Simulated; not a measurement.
# The antisite Ga_Al (site 1) in Al3GaN4 (Pm) at charge 0, part 2 of 2

Aim: the structure, spin and electronic states of Ga_Al (site 1) in Al3GaN4 (Pm) with charge 0. The model is a cell of 96 host atoms with 1 Al taken out and 1 Ga put in.

Plane-wave PAW DFT, PBEsol; relaxation and single points of a defect supercell.

So far: Set-up; Relaxation, PBEsol.

## Step 3: Levels and charges at this geometry

Level of this step: plane-wave PAW DFT, PBEsol; single point of a neutral defect supercell on the structure relaxed with PBEsol.

Defect states can disperse in a cell of this size, so the energy is taken again at a 2×2×2 shifted mesh, on the relaxed structure. This run also reports how far each state near the gap is spread.

The sampling is now a 2×2×2 shifted mesh.

The input, q0.point/input.yaml:

```yaml
crystal:
  checkpoint: "../q0.relax.run"
  host: checkpoint
basis:
  ecutwfc: 420
  xc_grid: 2
hamiltonian:
  xc: pbesol
kpoints:
  mp_grid: { grid: [2, 2, 2], shift: [0.5, 0.5, 0.5] }
scf:
  occupations: { method: fermi_dirac, width: 0.01 }
  max_iter: 80
output:
  forces: true
  eigenvalues: true
  charged_corrections:
    epsilon: [4.99, 4.79, 4.8]
    static_epsilon: [9.98, 8.63, 8.67]
    defect_position: [0.50046, 0.5, 0.417403]
  eigenstates: { localisation: true }
  populations: true
  band_densities: [{ bands: [v1, v1] }, { bands: [c1, c1] }]
  write_density: true
  write_potential: true
  volumetric_format: npy
checkpoint:
  read: "../q0.relax.run"
  write: "../q0.point.run"
  compress: false
  write_wavefunctions: false
  write_every: 100000
```

Started as:

```console
dft run input.yaml --threads 4 --pin off --max-ram 7536MiB --backend cpu --events-out ev --progress --plain --runs-dir out
```

Numbers of over 12 decimals in the logs are rounded to 6 here.

Output:

```text
[...]
crystal.checkpoint: the structure is that of <dir>, a `relax` run, at its step 5: its result, under pbesol at a charge of 0 e; 96 atoms read, 0 with a starting moment; crystal.structure_sha256 for this input is
[...]
Crystal: 96 atoms, lattice volume = 1026.364 Å³
Basis set: ecut = 420 eV, 20007 PW (Γ), exchange–correlation on 144×128×150 points (8 copies of the dense FFT grid, shifted against one another)
Bands: 353, of which v1, the nominal top of the filled ones, is band 257 counted from 1 (256 counted from 0)
Symmetry: 1 space group operations
[...]
k-points: 4 of 8 (time reversal used)
[...]
Stability of the state it starts from, as read at its close in the unpolarized treatment: not read negative (Ritz values of 1 − χ₀K, real part plus size of imaginary part, from 1.1 to 1.6, by its mixing steps under no symmetry)
[...]
iter 1 solved again at ethr=4.06e-8 eV; its pass at ethr=3.10e-3 eV (dr2=2.08e-4 eV) is discarded
[...]
SCF iter   6: F=-85305.149400 eV  HF=-85305.149400 eV  |F-HF|=2.47e-10  |Δ(HF+E_count)|=   6.46e-9  Δρ=1.98e-7  dr2=3.90e-10  ethr=1.14e-12  ⟨swp⟩=4.5  Hψ=7172  notcnv=0
SCF 1 converged in 6 iterations: F = -85305.149400 eV  dr2 = 3.90e-10
[...]
SCF converged after 6 iterations
Free energy (F): -85305.149400 eV
[...]
Internal energy: -85305.149400 eV  (E = F + TS)
E sigma→0 (E₀):  -85305.149400 eV
Fermi energy:    9.799533 eV
[...]
--- Forces (eV/Å), atoms counted from 1 ---
  atom   1  Al     0.00201042     0.00225106     0.00127713
  atom   2  Al    -0.00178248    -0.00073093     0.00237457
  [... 20 atoms left out ...]
  atom  23  N     -0.00164520    -0.00981893    -0.00108637
  [... 1 atom left out ...]
  atom  25  Al    -0.00018351     0.00133908     0.00042888
  [... 40 atoms left out ...]
  atom  66  Ga     0.00128685    -0.00027510     0.00079497
  [... 1 atom left out ...]
  atom  68  Ga    -0.00139331     0.00599973     0.00032974
  atom  69  N     -0.00161500     0.00005544    -0.00355080
  [... 3 atoms left out ...]
  atom  73  Al    -0.00221984     0.00251428    -0.00107364
  [... 1 atom left out ...]
  atom  75  Al     0.00177350     0.00054924    -0.00025271
  [... 2 atoms left out ...]
  atom  78  N      0.00121568     0.00261678     0.00166084
  [... 5 atoms left out ...]
  atom  84  Ga    -0.00505495     0.00497721     0.00170732
  atom  85  N      0.00207039     0.00237493    -0.00168086
  [... 11 atoms left out ...]
  max |Σ_I F_I| component: 1.58e-4 eV/Å
--- Band table (eV) ---
[...]
[... further k-points left out ...]
--- Löwdin populations: 96 sites ---
  site symbol       q [e]
     0     Al      1.9148
     1     Al      1.9120
  [... 20 atoms left out ...]
    22      N      5.7971
  [... 1 atom left out ...]
    24     Al      1.9105
  [... 40 atoms left out ...]
    65     Ga     12.2703
  [... 1 atom left out ...]
    67     Ga     12.2748
    68      N      5.8640
  [... 3 atoms left out ...]
    72     Al      1.9095
  [... 1 atom left out ...]
    74     Al      1.9173
  [... 2 atoms left out ...]
    77      N      5.9343
  [... 5 atoms left out ...]
    83     Ga     12.2748
    84      N      5.8640
  [... 11 atoms left out ...]
  spilling = 0.005311 (of n_electrons = 514.000000)
--- Band densities, each state counted as filled ---
  window                                       electrons  max residual (eV)  cut levels
  bands: [v1, v1]                               2.000000            6.1e-10           0
  bands: [c1, c1]                               2.000000             5.1e-6           0
```

Run time: 2.7 min. Hardware: 4 threads of Arm Neoverse V1, shared host; peak memory 5.8 GiB.

Under PBEsol at a 2×2×2 shifted mesh the largest force component on this structure is 0.01 eV/Å.

States next to the filling edge at the first k-point, on the run's own zero (eigenstates.tsv). The participation number counts the atoms that a state is spread over, of 96; bands count from 0.

```
spin  band  energy (eV)  occupation  participation  largest share on  share
both   251        7.351        2.00           55.2               N79   0.03
both   252        7.367        2.00           48.6               N71   0.04
both   253        7.396        2.00           46.7               N23   0.04
both   254        7.427        2.00           58.7               N23   0.03
both   255        7.595        2.00           60.0               N23   0.03
both   256        7.611        2.00           54.7               N23   0.04
both   257       11.975        0.00           85.5               N23   0.02
both   258       12.456        0.00           87.5              Al18   0.02
both   259       12.734        0.00           87.5              Ga66   0.02
both   260       12.887        0.00           91.8              Ga66   0.02
both   261       12.990        0.00           84.5              Ga66   0.02
```

Under PBEsol at the first k-point of a 2×2×2 shifted mesh, the highest filled state is spread over 55 of 96 atoms, and the lowest empty one, 4.36 eV above it, is spread over 86 of 96 atoms.

Valence electrons by atom (Löwdin), nearest atoms first, with the excess over far atoms of the same element, which can also hold differences between inequivalent host sites (the log counts sites from 0):

```
atom  distance from the centre (Å)  electrons  excess
Ga66                          0.01     12.270  -0.010
 N69                          1.94      5.864  -0.068
 N85                          1.94      5.864  -0.068
 N78                          1.95      5.934   0.002
 N23                          1.95      5.797  -0.135
Al73                          3.10      1.910  -0.007
Ga68                          3.11     12.275  -0.005
Ga84                          3.11     12.275  -0.005
```

Smooth density of the highest filled band in the ac plane at fractional y = 0.500, through the centre, with atoms of Al and N and Ga within 0.45 Å of it.

Ten steps, logarithmic in the rise over the least value, from '_' (0.00 × 1e-2 Å⁻³) to '@' (3.77 × 1e-2 Å⁻³), each cell a mean:
```
..::....____::++##%%**--..__..::::..____::++##%%**--..__
____________::**%%@@**--..______________--**@@@@**--..__
__________..--**%%%%++::..____________..--**@@%%++--..__
__..________::==**++==::..____..________::==****==::..__
______________..::::..__________________..::::::..______
________________________________________________________
________________________________________________________
::::::::..____......______..::--==--::..__......______..
==****==::..____..________::==**##++--::..__....______::
++####++--::______________--++##%%**==::______________::
++##**++--..__..::::..____--**%%##++--..__..::::..____::
--++==--..__::==++++==::__::==++++--..__::==++++==::__..
..::::..__..--**%%%%**--..::--::::..____--++%%%%**==::__
__________..==##@@@@##==::**##==..____..--**@@@@##==::__
__________::==%%@@%%**--..==++--..____..==##@@%%**--..__
__....____..--++****==..__........______::++****==::..__
__..________..::::::..________..________..::::::..______
________________________________________________________
________________________________________________________
..::::::..______....______..::::::::..____......________
==++++==::..____..________::==****==::..____....______..
++####++--..______________::++####++--..______________::
++****==::..__..::::..____::++####==::..__..::::..____::
--====--..__::==++++--..__::==++==--..__::==++++--::__..
```
Columns run along a (10.1 Å), rows up along c (10.8 Å). Atoms in or near the plane, at fractional coordinates: Al at (0.25, 0.08), Al at (0.00, 0.42), N at (0.06, 0.08), N at (0.31, 0.42), Al at (0.25, 0.58), Al at (0.00, 0.92), N at (0.06, 0.58), N at (0.31, 0.92), Al at (0.75, 0.08), Ga at (0.50, 0.42), N at (0.56, 0.08), N at (0.81, 0.42), Al at (0.75, 0.58), Al at (0.50, 0.92) and more.

Smooth density of the lowest empty band in the ac plane at fractional y = 0.500, through the centre, with atoms of Al and N and Ga within 0.45 Å of it.

Ten even steps from '_' (-0.79 × 1e-2 Å⁻³) to '@' (3.54 × 1e-2 Å⁻³), each cell a mean:
```
..............::--::::..::::..............::----::::::::
......::::..::==%%**--::..........::::..::==%%**--::....
......::::..::==%%##--............::::..::--%%##--::....
::....::::::::::::::::..::::::....::::::::::::::::..::::
::....::::::::::::....::::::::::::::::::::::::....::::::
::::::::::::::::::::::::::::::::::::::::::::::::::::::::
::::::::::::::::::::::::::::::::::::::::::::::::::::::::
........::::::::....::::::::....::::::::::::::..::::::::
::::::::::::::....::::::....::::::::::::::::..::::::....
--++==--::........::::::..::==##==::::::......::::::..::
--++==::........::::::::::::--##**::........::::::::::..
::::::....::::..::::::::::::::::::..........::::::::::..
........::::..::----::::::::::::::::::....::--::::::::::
....::::::::::--##@@==::::..__::::::::..::==%%**--::....
....::::::::..--%%@@==..::::..::::::::::::--%%##--::....
::....::::::::::::::::::::::::::::::::::::::::::::..::::
::..::::::::::::::....::::::::::::::::::::::......::::::
::::::::::::::::::::::::::::::::::::::::::::::::::::::::
::::::::::::::::::::::::::::::::::::::::::::::::::::::::
........::::::::::..::::::::........::::::::....::::::::
::::::::::::::....::::::....::::::::::::::....::::::....
--++==--::........::::::..::--++==::::......::::::::....
--====::........::::::::::..--====::........::::::::::..
::::::............::::::::..::::::............::::::::..
```
Columns run along a (10.1 Å), rows up along c (10.8 Å). Atoms in or near the plane, at fractional coordinates: Al at (0.25, 0.08), Al at (0.00, 0.42), N at (0.06, 0.08), N at (0.31, 0.42), Al at (0.25, 0.58), Al at (0.00, 0.92), N at (0.06, 0.58), N at (0.31, 0.92), Al at (0.75, 0.08), Ga at (0.50, 0.42), N at (0.56, 0.08), N at (0.81, 0.42), Al at (0.75, 0.58), Al at (0.50, 0.92) and more.

Valence density in the ac plane at fractional y = 0.500, through the centre, with atoms of Al and N and Ga within 0.45 Å of it. It is the smooth field of the valence electrons, not physical close to the nuclei.

Ten steps, logarithmic in the rise over the least value, from '_' (0 e/Å³) to '@' (28 e/Å³), each cell a mean:
```
__....______..--====--....____....______..--====--....__
____________::==++++==::..______________::==++++==::..__
____________..--==++--::..______________..--==++--::..__
____________....::::....________________....::::....____
________________________________________________________
________________________________________________________
________________________________________________________
........____________________........____________________
--====::..________________..--====--....______________..
==++++==::..______________::==++++==::..______________::
--++++--::..______________..--====--::..______________..
::----::..__....::::..__....::--::....__....::::..____..
......______..--====::..::==++--..______..--====--....__
____________::==++++==::==%%@@**::______::==++++==::..__
____________::--++==--::--##%%++::______..--====--::..__
____________..::::::......::::::..______....::::....____
________________________________________________________
________________________________________________________
________________________________________________________
........____________________........____________________
--==--::..________________..::====::..________________..
==++++==::..______________::==++++==::..______________::
--++++--::..______________::--++++--::..______________..
::----::..__....::::..____..::----::..__....::::..____..
```
Columns run along a (10.1 Å), rows up along c (10.8 Å). Atoms in or near the plane, at fractional coordinates: Al at (0.25, 0.08), Al at (0.00, 0.42), N at (0.06, 0.08), N at (0.31, 0.42), Al at (0.25, 0.58), Al at (0.00, 0.92), N at (0.06, 0.58), N at (0.31, 0.92), Al at (0.75, 0.08), Ga at (0.50, 0.42), N at (0.56, 0.08), N at (0.81, 0.42), Al at (0.75, 0.58), Al at (0.50, 0.92) and more.

## Step 4: What came out

```
charge                                                                 : 0
total moment                                                           : none, the run has no spin polarisation
energy gained in the first finished relaxation of this state as set up : 2.67 eV, from the randomly displaced start
largest displacement from the ideal sites                              : 0.05 Å
neighbours of Ga66                                                     : N 1.94, N 1.94, N 1.94, N 1.95, Al 3.11, Al 3.11, Ga 3.12, Ga 3.12, Ga 3.12, Ga 3.12, Al 3.12, Al 3.12, Al 3.14, Al 3.14 Å
move of Ga66 off its site                                              : 0.01 Å
highest filled state at the first k-point                              : spread over 55 of 96 atoms
lowest empty state at the first k-point                                : 4.36 eV above it, spread over 86 of 96 atoms
```

What this shows: At charge 0 the cell relaxes by 2.67 eV from its start (a figure that depends in part on that start) in its first finished relaxation; after the last one (PBEsol) atoms stand up to 0.05 Å from the ideal sites; at the first k-point the highest filled state is spread over 55 of 96 atoms and the lowest empty one lies 4.36 eV above it. place-levels (PBEsol) holds charge 0 at 0 μB, and puts (+1/0) at 0.00 eV (with band filling) and (0/−1) at 3.50 eV (with band filling) above the valence top, with a gap of 3.48 eV. The energy fell by 2.671 eV from the randomly displaced start; against the sites as typed, N23 ends farthest off, by 0.05 Å, once the mean shift is taken out. What this leaves open: PBEsol makes the gap too small and tends to spread out bound carriers.

[Logs are printed without paths, hosts, clocks, repeated set-up lines and the standing remarks that a program may print on its own settings, such as how far it seeks lower states.]

[Hosts, paths, dates, database ids (printed as entryN), source tags and the programs' standing remarks are cut or masked in the printed files.]

[A defect's name tells the site on which it was built; relaxed atoms can leave that site.]

[For some hosts the program warned that the k-mesh of the response run may be too coarse for force constants and the static dielectric constant; such warnings are not shown here.]
